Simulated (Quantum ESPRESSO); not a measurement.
# SrFeO3: which magnetic order is lowest, part 2 of 3

Wanted: the moments of SrFeO3 and the energy of each order that was tried.

Quantum ESPRESSO 7.5; PBE with U = 4.5 eV on Fe d (ortho-atomic projectors); plane waves with GBRV 1.5 PBE potentials, no spin-orbit coupling.

So far, absolute magnetization (μB): step 2 (run 1 (ferro +)) 4.27.

## Step 3: Start 2: antiferro q=(1/2,1/2,1/2) +−

The cell is doubled to 10 atoms to hold this order. The wavevector q is in fractions of the reciprocal vectors of the crystal's primitive cell, as the cells of these inputs are built from it; moments change sign between cells as cos(2π q·R).

pw.in

```
&CONTROL
  calculation = 'scf'
  prefix = 'pwscf'
  outdir = './tmp'
  pseudo_dir = './pseudo'
  disk_io = 'nowf'
  tprnfor = .true.
  tstress = .true.
/
&SYSTEM
  ibrav = 0
  celldm(1) = 8
  nat = 10
  ntyp = 4
  ecutwfc = 40
  ecutrho = 280
  nbnd = 58
  occupations = 'smearing'
  smearing = 'fd'
  degauss = 0.00146997
  nspin = 2
  starting_magnetization(1) = 0
  starting_magnetization(2) = 0.25
  starting_magnetization(3) = -0.25
  starting_magnetization(4) = 0
/
&ELECTRONS
  conv_thr = 2d-08
  electron_maxstep = 150
  mixing_beta = 0.3
/
ATOMIC_SPECIES
Sr     87.6200 sr_pbe_v1.uspp.F.UPF
Fe1    55.8450 fe_pbe_v1.5.uspp.F.UPF
Fe2    55.8450 fe_pbe_v1.5.uspp.F.UPF
O      15.9990 o_pbe_v1.2.uspp.F.UPF
CELL_PARAMETERS alat
   1.8088523628816    0.0000000000000    0.0000000000000
   0.9044261814408    0.9044261814408    0.0000000000000
   0.9044261814408    0.0000000000000    0.9044261814408
ATOMIC_POSITIONS crystal
Sr      0.0000000000    0.0000000000    0.0000000000
Sr      0.5000000000    0.0000000000    0.0000000000
Fe1     0.7500000000    0.5000000000    0.5000000000
Fe2     0.2500000000    0.5000000000    0.5000000000
O       0.5000000000    0.5000000000    0.5000000000
O       0.0000000000    0.5000000000    0.5000000000
O       0.0000000000    0.0000000000    0.5000000000
O       0.5000000000    0.0000000000    0.5000000000
O       0.0000000000    0.5000000000    0.0000000000
O       0.5000000000    0.5000000000    0.0000000000
K_POINTS automatic
4 8 8 0 0 0
HUBBARD {ortho-atomic}
U Fe1-3d 4.5000
U Fe2-3d 4.5000
```

On the command line:

```sh
$ OMP_NUM_THREADS=1 mpirun -n 4 pw.x -nk 4 -in pw.in > pw.out
```

The log of the run:

```text
[banner, memory and clock lines left out]
Program PWSCF v.7.5 starts

     Message from routine setup:
     using ibrav=0 with symmetry is DISCOURAGED, use correct ibrav instead

     bravais-lattice index     =            0
     lattice parameter (alat)  =       8.0000  a.u.
     unit-cell volume          =     757.5640 (a.u.)^3
     number of atoms/cell      =           10
     number of atomic types    =            4
     number of electrons       =        88.00
     number of Kohn-Sham states=           58
     kinetic-energy cutoff     =      40.0000  Ry
     charge density cutoff     =     280.0000  Ry
     scf convergence threshold =      2.0E-08
     mixing beta               =       0.3000
     number of iterations used =            8  plain     mixing
     Exchange-correlation= SLA  PW   PBE  PBE
                           (   1   4   3   4   0   0   0)
     Hubbard projectors: ortho-atomic
     Hubbard parameters of DFT+U (Dudarev formulation) in eV:
     U(Fe1-3d) =  4.5000
     U(Fe2-3d) =  4.5000

     Internal variables: lda_plus_u =T, lda_plus_u_kind = 0

     Internal variables: orbital_resolved =F, hub_pot_fix =F, apply_U = F

     celldm(1)=   8.000000  celldm(2)=   0.000000  celldm(3)=   0.000000
     celldm(4)=   0.000000  celldm(5)=   0.000000  celldm(6)=   0.000000

     crystal axes: (cart. coord. in units of alat)
               a(1) = (   1.808852   0.000000   0.000000 )
               a(2) = (   0.904426   0.904426   0.000000 )
               a(3) = (   0.904426   0.000000   0.904426 )

     reciprocal axes: (cart. coord. in units 2 pi/alat)
               b(1) = (  0.552837 -0.552837 -0.552837 )
               b(2) = (  0.000000  1.105673  0.000000 )
               b(3) = (  0.000000  0.000000  1.105673 )

     PseudoPot. # 1 for Sr read from file:
     sr_pbe_v1.uspp.F.UPF
     Pseudo is Ultrasoft + core correction, Zval = 10.0

     PseudoPot. # 2 for Fe read from file:
     fe_pbe_v1.5.uspp.F.UPF
     Pseudo is Ultrasoft + core correction, Zval = 16.0

     PseudoPot. # 3 for Fe read from file:
     fe_pbe_v1.5.uspp.F.UPF
     Pseudo is Ultrasoft + core correction, Zval = 16.0

     PseudoPot. # 4 for O  read from file:
     o_pbe_v1.2.uspp.F.UPF
     Pseudo is Ultrasoft + core correction, Zval =  6.0

     atomic species   valence    mass     pseudopotential
     Sr               10.00    87.62000     Sr( 1.00)
     Fe1              16.00    55.84500     Fe( 1.00)
     Fe2              16.00    55.84500     Fe( 1.00)
     O                 6.00    15.99900     O ( 1.00)

     Starting magnetic structure
     atomic species   magnetization
     Sr              0.000
     Fe1             0.250
     Fe2            -0.250
     O               0.000

     48 Sym. Ops., with inversion, found (24 have fractional translation)

   Cartesian axes

     site n.     atom                  positions (alat units)
         1        Sr     tau(   1) = (   0.0000000   0.0000000   0.0000000  )
         2        Sr     tau(   2) = (   0.9044262   0.0000000   0.0000000  )
         3        Fe1    tau(   3) = (   2.2610655   0.4522131   0.4522131  )
         4        Fe2    tau(   4) = (   1.3566393   0.4522131   0.4522131  )
         5        O      tau(   5) = (   1.8088524   0.4522131   0.4522131  )
         6        O      tau(   6) = (   0.9044262   0.4522131   0.4522131  )
         7        O      tau(   7) = (   0.4522131   0.0000000   0.4522131  )
         8        O      tau(   8) = (   1.3566393   0.0000000   0.4522131  )
         9        O      tau(   9) = (   0.4522131   0.4522131   0.0000000  )
        10        O      tau(  10) = (   1.3566393   0.4522131   0.0000000  )

     number of k points=    19  Fermi-Dirac smearing, width (Ry)=  0.0015
                       cart. coord. in units 2pi/alat
        k(    1) = (   0.0000000   0.0000000   0.0000000), wk =   0.0039062
        k(    2) = (   0.0000000   0.0000000   0.1382092), wk =   0.0234375
        k(    3) = (   0.0000000   0.0000000   0.2764184), wk =   0.0234375
        k(    4) = (   0.0000000   0.0000000   0.4146275), wk =   0.0234375
        k(    5) = (   0.0000000   0.0000000  -0.5528367), wk =   0.0117188
        [... 14 further k-points ...]

     Dense  grid:    60039 G-vectors     FFT dimensions: (  80,  60,  60)

     Smooth grid:    25893 G-vectors     FFT dimensions: (  60,  45,  45)

     Check: negative core charge=   -0.000023
     Generating pointlists ...
     new r_m :   0.2638 (alat units)  2.1104 (a.u.) for type    1
     new r_m :   0.1865 (alat units)  1.4923 (a.u.) for type    2
     new r_m :   0.1865 (alat units)  1.4923 (a.u.) for type    3
     new r_m :   0.1865 (alat units)  1.4923 (a.u.) for type    4

     Initial potential from superposition of free atoms

     starting charge      85.9327, renormalised to      88.0000

     negative rho (up, down):  6.530E-02 6.530E-02

     STARTING HUBBARD OCCUPATIONS:

     =================== HUBBARD OCCUPATIONS ===================
     ------------------------ ATOM    3 ------------------------
     Tr[ns(  3)] (up, down, total) =   5.00000  0.00000  5.00000
     Atomic magnetic moment for atom   3 =   5.00000
     [... lines left out ...]
     ------------------------ ATOM    4 ------------------------
     Tr[ns(  4)] (up, down, total) =   0.00000  5.00000  5.00000
     Atomic magnetic moment for atom   4 =  -5.00000
     [... lines left out ...]
     Number of occupied Hubbard levels =   10.0000

     Atomic wfc used for Hubbard projectors are orthogonalized

     Starting wfcs are   76 randomized atomic wfcs

     Self-consistent Calculation

     iteration #  1     ecut=    40.00 Ry     beta= 0.30
     Davidson diagonalization with overlap
     ethr =  1.00E-02,  avg # of iterations =  2.0

     =================== HUBBARD OCCUPATIONS ===================
     ------------------------ ATOM    3 ------------------------
     Tr[ns(  3)] (up, down, total) =   4.50763  0.46520  4.97283
     Atomic magnetic moment for atom   3 =   4.04243
     [... lines left out ...]
     ------------------------ ATOM    4 ------------------------
     Tr[ns(  4)] (up, down, total) =   0.46519  4.50776  4.97295
     Atomic magnetic moment for atom   4 =  -4.04257
     [... lines left out ...]
     Number of occupied Hubbard levels =    9.9458

     negative rho (up, down):  6.482E-02 6.482E-02

     total energy              =    -834.26595429 Ry
     estimated scf accuracy    <       2.65215105 Ry

     total magnetization       =    -0.00 Bohr mag/cell
     absolute magnetization    =     8.27 Bohr mag/cell

     iteration #  2     ecut=    40.00 Ry     beta= 0.30
     Davidson diagonalization with overlap
     ethr =  3.01E-03,  avg # of iterations =  2.0

     negative rho (up, down):  6.484E-02 6.484E-02

     total energy              =    -834.62286750 Ry
     estimated scf accuracy    <       2.05722694 Ry

     total magnetization       =     0.00 Bohr mag/cell
     absolute magnetization    =     6.73 Bohr mag/cell

     [... further iterations left out ...]

     iteration # 13     ecut=    40.00 Ry     beta= 0.30
     Davidson diagonalization with overlap
     ethr =  4.61E-10,  avg # of iterations =  1.7

     negative rho (up, down):  6.649E-02 6.649E-02

     total energy              =    -834.92768651 Ry
     estimated scf accuracy    <       0.00000007 Ry

     total magnetization       =    -0.00 Bohr mag/cell
     absolute magnetization    =     7.68 Bohr mag/cell

     iteration # 14     ecut=    40.00 Ry     beta= 0.30
     Davidson diagonalization with overlap
     ethr =  7.46E-11,  avg # of iterations =  2.0

     negative rho (up, down):  6.649E-02 6.649E-02

     Magnetic moment per site  (integrated on atomic sphere of radius R)
     atom   1 (R=0.264)  charge=  7.5411  magn=  0.0000
     atom   2 (R=0.264)  charge=  7.5411  magn=  0.0000
     atom   3 (R=0.187)  charge= 12.8218  magn=  3.4158
     atom   4 (R=0.187)  charge= 12.8219  magn= -3.4173
     atom   5 (R=0.187)  charge=  5.2831  magn= -0.0003
     atom   6 (R=0.187)  charge=  5.2831  magn= -0.0003
     atom   7 (R=0.187)  charge=  5.2831  magn= -0.0003
     atom   8 (R=0.187)  charge=  5.2831  magn= -0.0003
     atom   9 (R=0.187)  charge=  5.2831  magn= -0.0003
     atom  10 (R=0.187)  charge=  5.2831  magn= -0.0003

     End of self-consistent calculation

     =================== HUBBARD OCCUPATIONS ===================
     ------------------------ ATOM    3 ------------------------
     Tr[ns(  3)] (up, down, total) =   4.73732  1.02801  5.76532
     Atomic magnetic moment for atom   3 =   3.70931
     [... lines left out ...]
     ------------------------ ATOM    4 ------------------------
     Tr[ns(  4)] (up, down, total) =   1.02724  4.73807  5.76530
     Atomic magnetic moment for atom   4 =  -3.71083
     [... lines left out ...]
     Number of occupied Hubbard levels =   11.5306

     [... lines left out ...]
     the Fermi energy is    10.5137 ev

!    total energy              =    -834.92768659 Ry
     estimated scf accuracy    <       0.00000001 Ry
     smearing contrib. (-TS)   =      -0.00077894 Ry
     internal energy E=F+TS    =    -834.92690765 Ry

     The total energy is F=E-TS. E is the sum of the following terms:
     one-electron contribution =    -404.60895548 Ry
     hartree contribution      =     251.45869508 Ry
     xc contribution           =    -139.24423822 Ry
     ewald contribution        =    -542.86214591 Ry
     Hubbard energy            =       0.32973688 Ry

     total magnetization       =    -0.00 Bohr mag/cell
     absolute magnetization    =     7.68 Bohr mag/cell

     convergence has been achieved in  14 iterations

     negative rho (up, down):  6.649E-02 6.649E-02

     Forces acting on atoms (cartesian axes, Ry/au):

     atom    1 type  1   force =     0.00000000    0.00000000   -0.00000000
     atom    2 type  1   force =     0.00000000    0.00000000    0.00000000
     atom    3 type  2   force =     0.00000000    0.00000000   -0.00000000
     atom    4 type  3   force =     0.00000000    0.00000000    0.00000000
     atom    5 type  4   force =     0.00012423    0.00000000   -0.00000000
     atom    6 type  4   force =    -0.00012423    0.00000000   -0.00000000
     atom    7 type  4   force =    -0.00000000    0.00012423    0.00000000
     atom    8 type  4   force =    -0.00000000   -0.00012423    0.00000000
     atom    9 type  4   force =     0.00000000    0.00000000    0.00012423
     atom   10 type  4   force =     0.00000000    0.00000000   -0.00012423

     Total force =     0.000304     Total SCF correction =     0.000038
     SCF correction compared to forces is large: reduce conv_thr to get better values

     Computing stress (Cartesian axis) and pressure

     negative rho (up, down):  6.649E-02 6.649E-02
          total   stress  (Ry/bohr**3)                   (kbar)     P=      111.03
   0.00075476   0.00000000   0.00000000          111.03        0.00        0.00
   0.00000000   0.00075476  -0.00000000            0.00      111.03       -0.00
   0.00000000  -0.00000000   0.00075476            0.00       -0.00      111.03
```

Wall time 1.9 min (4 MPI ranks of Arm Neoverse V1, shared host); peak memory 0.73 GiB; 7.6 min of CPU time.

Spin moment in the atom's sphere by atom:

```csv
atom,spin moment in the atom's sphere (μB)
Sr1,0.00
Sr2,0.00
Fe3,3.42
Fe4,-3.42
O5,0.00
O6,0.00
O7,0.00
O8,0.00
O9,0.00
O10,0.00
```

Numbers from this step:

```yaml
smearing_term_ts: 0.01060 eV
pressure: 11.10 GPa
magnetization: 0 μB
absolute_magnetization: 7.68 μB
final_state: antiferromagnetic
```

Spin density in the ac plane at fractional y = 0.500, with atoms of Fe and O within 0.2 Å of it.

Values in e/Å³, 8 rows by 16 columns, each cell a mean:
```
 0.0  0.0  0.0  0.0  0.0  0.0  0.0  0.0  0.0  0.0  0.0  0.0  0.0  0.0  0.0  0.0
 0.0  0.0  0.0  0.0  0.0  0.0  0.0  0.0  0.0  0.0  0.0  0.0  0.0  0.0  0.0  0.0
 0.0 -0.1 -0.6 -0.7 -0.2  0.0  0.0  0.0  0.0  0.1  0.6  0.7  0.2  0.0  0.0  0.0
 0.0  0.0 -0.9 -4.8 -4.1 -0.4  0.0  0.0  0.0  0.0  0.9  4.8  4.1  0.4  0.0  0.0
 0.0  0.0  0.0 -1.0 -4.3 -2.2 -0.2  0.0  0.0  0.0  0.0  1.0  4.3  2.2  0.2  0.0
 0.0  0.0  0.0  0.0 -0.2 -0.3 -0.2  0.0  0.0  0.0  0.0  0.0  0.2  0.3  0.2  0.0
 0.0  0.0  0.0  0.0  0.0  0.0  0.0  0.0  0.0  0.0  0.0  0.0  0.0  0.0  0.0  0.0
 0.0  0.0  0.0  0.0  0.0  0.0  0.0  0.0  0.0  0.0  0.0  0.0  0.0  0.0  0.0  0.0
```
Columns run along a (7.7 Å), rows up along c (5.4 Å). Atoms in or near the plane, at fractional coordinates: Fe at (0.75, 0.50), Fe at (0.25, 0.50), O at (0.50, 0.50), O at (0.00, 0.50), O at (0.00, 0.00), O at (0.50, 0.00).

Valence density in the ac plane at fractional y = 0.500, with atoms of Fe and O within 0.2 Å of it. It is the smooth field of the valence electrons, not physical close to the nuclei.

Ten steps, logarithmic in the rise over the least value, from '_' (0 e/Å³) to '@' (22 e/Å³), each cell a mean:
```
##**==..________..==**##++--..________::++
++++==::..________..--++++--..________..::
::----::..__________..::----::..________..
..::----::....::::::....::--::......::::..
::..--++++--..::====--::::==**==::::--====
++----##@@%%==--==****==::++%%@@**----****
##++--**@@@@%%====**##**====%%@@@@**--++##
##**==--##@@@@##--==**##++--==%%@@@@==--++
++++==--::**%%##--::--++++--::==####++::::
::----::....--==--....::----::..::====::..
..............::--::..........__..::--::::
::..________..::====--..__________::--====
++::__________::==****==..________..--++**
##++::________..--**##**==..________::++##
```
Columns run along a (7.7 Å), rows up along c (5.4 Å). Atoms in or near the plane, at fractional coordinates: Fe at (0.75, 0.50), Fe at (0.25, 0.50), O at (0.50, 0.50), O at (0.00, 0.50), O at (0.00, 0.00), O at (0.50, 0.00).

[end of part 2 of 3]

[Logs and program files are shortened in this print: banners, set-up blocks, solver, clock and traceback lines can be left out without a mark of their own.]

[Logs are printed without paths, hosts, clocks, repeated set-up lines and the standing remarks that a program may print on its own settings, such as how far it seeks lower states.]

[Hosts, paths, dates, database ids (printed as entryN), source tags and the programs' standing remarks are cut or masked in the printed files.]

[Where a cell is said to come from a database of computed structures, the database is the Materials Project.]
